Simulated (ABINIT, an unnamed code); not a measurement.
**How the form of the self-energy moves the gap of Rb2Te (Fm-3m)**

How much does the gap of Rb2Te (Fm-3m) depend on the approximation to the self-energy?

Method: LDA and many-body steps on it, plane waves, in ABINIT 10.8.3.

Most raw output is cut from this account.

### Step 1. Set-up

The structure is cubic, space group Fm-3m (No. 225). Conventional cell: a = 8.562 Å, b = 8.562 Å, c = 8.562 Å, α = 90.00°, β = 90.00°, γ = 90.00°. Nearest to Rb lie 4 Te at 3.71 Å. Nearest to Te lie 8 Rb at 3.71 Å. Farther neighbours and most contacts between anions are not listed.

As a file:

```cif
data_structure
_symmetry_space_group_name_H-M 'Fm-3m'
_symmetry_Int_Tables_number 225
_cell_length_a 8.5622
_cell_length_b 8.5622
_cell_length_c 8.5622
_cell_angle_alpha 90.000
_cell_angle_beta 90.000
_cell_angle_gamma 90.000
_cell_volume 627.71
loop_
_atom_site_label
_atom_site_type_symbol
_atom_site_symmetry_multiplicity
_atom_site_Wyckoff_symbol
_atom_site_fract_x
_atom_site_fract_y
_atom_site_fract_z
_atom_site_occupancy
Rb1 Rb 8 c 0.25000 0.75000 0.75000 1
Te1 Te 4 a 0.00000 0.00000 0.00000 1
```

The cell and positions are those that the Materials Project relaxed with its own functionals (PBE, PBE+U or r2SCAN), kept fixed. Spin-orbit coupling is left out unless a step names it.

### Step 2. Empty states on the mesh, 2×2×2 mesh, 413 bands

This step: ABINIT 10.8.3; DFT, LDA, plane waves, norm-conserving pseudopotentials.

The sums over transitions need many empty states on a uniform mesh; this step solves for them.

The input, run.abi:

```
acell 3*1.0 Angstrom
rprim 
  -0.000000000000 4.281104429000 4.281104429000
  4.281104429000 -0.000000000000 4.281104429000
  4.281104429000 4.281104429000 -0.000000000000
ntypat 2
znucl 37 52
natom 3
typat 1 1 2
xred 
  0.250000000000 0.250000000000 0.250000000000
  0.750000000000 0.750000000000 0.750000000000
  0.000000000000 0.000000000000 0.000000000000
pp_dirpath "pseudos"
pseudos "Rb.upf, Te.upf"
ecut 39
ngkpt 2 2 2
nshiftk 1
shiftk 0 0 0
kptopt 1
chksymbreak 0
iscf -2
irdden 1
istwfk *1
nband 413
nbdbuf 36
tolwfr 1e-09
nstep 60
prtvol 0
indata_prefix "in"
outdata_prefix "out"
tmpdata_prefix "tmp"
```

Launch:

```
$ OMP_NUM_THREADS=1 mpirun -n 3 abinit run.abi > log
```

Wall time 7.1 min (3 MPI ranks of Intel Xeon 6975P-C (Granite Rapids), shared host); peak memory 0.64 GiB; 21 min of CPU time.

Numbers from this step:

- gap: 1.648 eV
- k of the valence top: 0.5, 0.5, 0
- k of the conduction bottom: 0, 0, 0
- least direct gap: 1.851 eV
- k points computed: 3
- lowest point of the top converged band, above the valence top: 94.7590 eV

On this mesh the gap is 1.648 eV.

The density comes from a self-consistent run that is not shown.

### Step 3. Screening, 2×2×2 mesh, 166 bands, screening to 114.3 eV

The RPA dielectric matrix is built and inverted for each q.

This step: RPA screening on LDA, plane waves, norm-conserving pseudopotentials.

Changes to run.abi since step 2:

```diff
@@ -21,10 +21,11 @@
 chksymbreak 0
-iscf -2
-irdden 1
 istwfk *1
-nband 413
-nbdbuf 36
-tolwfr 1e-09
-nstep 60
-prtvol 0
+occopt 1
+irdwfk 1
+optdriver 3
+nband 166
+ecuteps 4.2
+inclvkb 2
+awtr 1
+symchi 1
 indata_prefix "in"
```

Launch:

```
$ OMP_NUM_THREADS=1 mpirun -n 4 abinit run.abi > log
```

Wall time 28 s (4 MPI ranks); peak memory 1.8 GiB; 1.9 min of CPU time.

Numbers from this step:

```yaml
eps_infinity_with_local_fields_on_this_mesh_along_the_program_s_q_direction: 4.568
the_same_without_local_fields: 5.720
plasma_frequency: 19.21 eV
plane_waves_in_the_screening_matrix: 411
```

Local fields lower ε∞ by 20 %. On a Γ-centred mesh this coarse the value itself is usually too large, while a short band sum pulls it down.

### Step 4. G0W0, Godby-Needs plasmon pole

The self-energy is evaluated for the states that the input lists, and the levels follow from it, in one-shot runs by the linearised quasiparticle equation.

This step: G0W0 on LDA, plane waves, norm-conserving pseudopotentials.

Changes to run.abi since step 3:

```diff
@@ -24,8 +24,17 @@
 irdwfk 1
-optdriver 3
+optdriver 4
 nband 166
+gwcalctyp 0
+ecutsigx 39
+symsigma 1
+nkptgw 2
+kptgw 
+  0.5000000000 0.5000000000 0.0000000000
+  0.0000000000 0.0000000000 0.0000000000
+bdgw 
+  20 23
+  19 24
 ecuteps 4.2
-inclvkb 2
-awtr 1
-symchi 1
+irdscr 1
+ppmodel 1
 indata_prefix "in"
```

The job ended after 14 s (4 MPI ranks; peak memory 1.7 GiB; 56 s of CPU time).

Numbers from this step:

```
G0W0 gap on the points computed              : 2.915 eV
starting gap on the mesh                     : 1.648 eV
k of the valence top                         : 0.5, 0.5, 0
k of the conduction bottom                   : 0, 0, 0
Z at the valence top                         : 0.79
Z at the conduction bottom                   : 0.832
least direct G0W0 gap on the computed points : 3.118 eV
```

The gap on the mesh goes from 1.65 eV to 2.92 eV, a correction of +1.27 eV.

### Step 5. G0W0, von der Linden-Horsch plasmon pole

Changes to run.abi since step 4:

```diff
@@ -38,3 +38,3 @@
 irdscr 1
-ppmodel 1
+ppmodel 3
 indata_prefix "in"
```

It took 11 s on 4 MPI ranks; peak memory 1.9 GiB; 42 s of CPU time.

This step gave:

- G0W0 gap on the points computed: 3.143 eV
- starting gap on the mesh: 1.648 eV
- k of the valence top: 0.5, 0.5, 0
- k of the conduction bottom: 0, 0, 0
- Z at the valence top: 0.873
- Z at the conduction bottom: 0.905
- least direct G0W0 gap on the computed points: 3.365 eV

Against G0W0 in ABINIT (2×2×2 mesh, 166 bands, screening to 114.3 eV, Godby-Needs plasmon pole), the gap moves by +0.228 eV.

### Step 6. G0W0, Hybertsen-Louie plasmon pole

Changes to run.abi since step 5:

```diff
@@ -38,3 +38,3 @@
 irdscr 1
-ppmodel 3
+ppmodel 2
 indata_prefix "in"
```

Run time: 14 s. Hardware: 4 MPI ranks; peak memory 1.7 GiB.

This step gave:

```
G0W0 gap on the points computed              : 3.161 eV
starting gap on the mesh                     : 1.648 eV
k of the valence top                         : 0.5, 0.5, 0
k of the conduction bottom                   : 0, 0, 0
least direct G0W0 gap on the computed points : 3.372 eV
```

Against G0W0 in ABINIT (2×2×2 mesh, 166 bands, screening to 114.3 eV, Godby-Needs plasmon pole), the gap moves by +0.246 eV.

### Step 7. One-shot Hartree-Fock

This step: one-shot Hartree-Fock on LDA, plane waves, norm-conserving pseudopotentials.

Changes to run.abi since step 6:

```diff
@@ -25,4 +25,4 @@
 optdriver 4
-nband 166
-gwcalctyp 0
+nband 25
+gwcalctyp 5
 ecutsigx 39
@@ -36,5 +36,4 @@
   19 24
-ecuteps 4.2
-irdscr 1
-ppmodel 2
+ixc_sigma 40
+fftgw 31
 indata_prefix "in"
```

Run time: 5.1 s. Hardware: 4 MPI ranks; peak memory 1.6 GiB.

This step gave:

```
quasiparticle gap on the points computed              : 7.275 eV
starting gap on the mesh                              : 1.648 eV
k of the valence top                                  : 0.5, 0.5, 0
k of the conduction bottom                            : 0, 0, 0
least direct quasiparticle gap on the computed points : 7.451 eV
```

Against G0W0 in ABINIT (2×2×2 mesh, 166 bands, screening to 114.3 eV, Godby-Needs plasmon pole), the gap moves by +4.360 eV.

### Step 8. Side by side

Times are wall times on 4 MPI ranks of Intel Xeon 6975P-C (Granite Rapids), shared host, good to a factor of about two. A run's time includes the screening step that it read.

```csv
run,mesh,bands,screening cutoff (eV),DFT gap (eV),gap on the mesh (eV),direct (eV),ε∞ used,time
"G0W0, Godby-Needs plasmon pole",2×2×2,166,114.3,1.648,2.915,3.118,4.57,42 s
"G0W0, von der Linden-Horsch plasmon pole",2×2×2,166,114.3,1.648,3.143,3.365,4.57,39 s
"G0W0, Hybertsen-Louie plasmon pole",2×2×2,166,114.3,1.648,3.161,3.372,4.57,42 s
one-shot Hartree-Fock,2×2×2,-,-,1.648,7.275,7.451,-,5.1 s
```

### Step 9. Results

```yaml
g0w0_godby_needs_plasmon_pole: 2.915 eV
g0w0_von_der_linden_horsch_plasmon_pole: 3.143 eV
g0w0_hybertsen_louie_plasmon_pole: 3.161 eV
one_shot_hartree_fock: 7.275 eV
known_limits: not at the basis limit; no spin-orbit coupling; coarse k mesh
```

In words: G0W0, von der Linden-Horsch plasmon pole: +0.228 eV against G0W0, Godby-Needs plasmon pole. G0W0, Hybertsen-Louie plasmon pole: +0.246 eV against G0W0, Godby-Needs plasmon pole. One-shot Hartree-Fock: +4.360 eV against G0W0, Godby-Needs plasmon pole. Bare exchange alone opens the gap to 7.28 eV; against G0W0, correlation takes back 4.36 eV. Bands and cutoff are finite, so the gap is not at the basis limit. The miss can reach some tenths of an eV and take either sign; the mesh is an error of its own. In the G0W0 runs levels were corrected at 2 k points alone, so a gap called «on the mesh» is the least over those, and an edge elsewhere would be missed. The 2×2×2 mesh is coarse for this cell, which bears on the long-range parts of exchange and screening. The many-body steps are scalar-relativistic: spin-orbit coupling is not in them.

[Paths, hosts, dates, memory and timing lines, banners, echoed tables and standing remarks are left out of the program output.]

[Logs are printed without paths, hosts, clocks, repeated set-up lines and the standing remarks that a program may print on its own settings, such as how far it seeks lower states.]

[Runs of the session that timed out or met a known fault of the program may be left out.]

[Hosts, paths, dates, database ids (printed as entryN), source tags and the programs' standing remarks are cut or masked in the printed files.]

[G0W0 gaps are taken among the corrected bands and points alone; a level outside them can change the order at an edge.]

[Where the unnamed code stands beside ABINIT at settings called matched, ABINIT's density can come from a denser mesh and the files from another edition; pairs whose starting gaps differed by over 0.03 eV were left out, so agreement reads better than it is.]
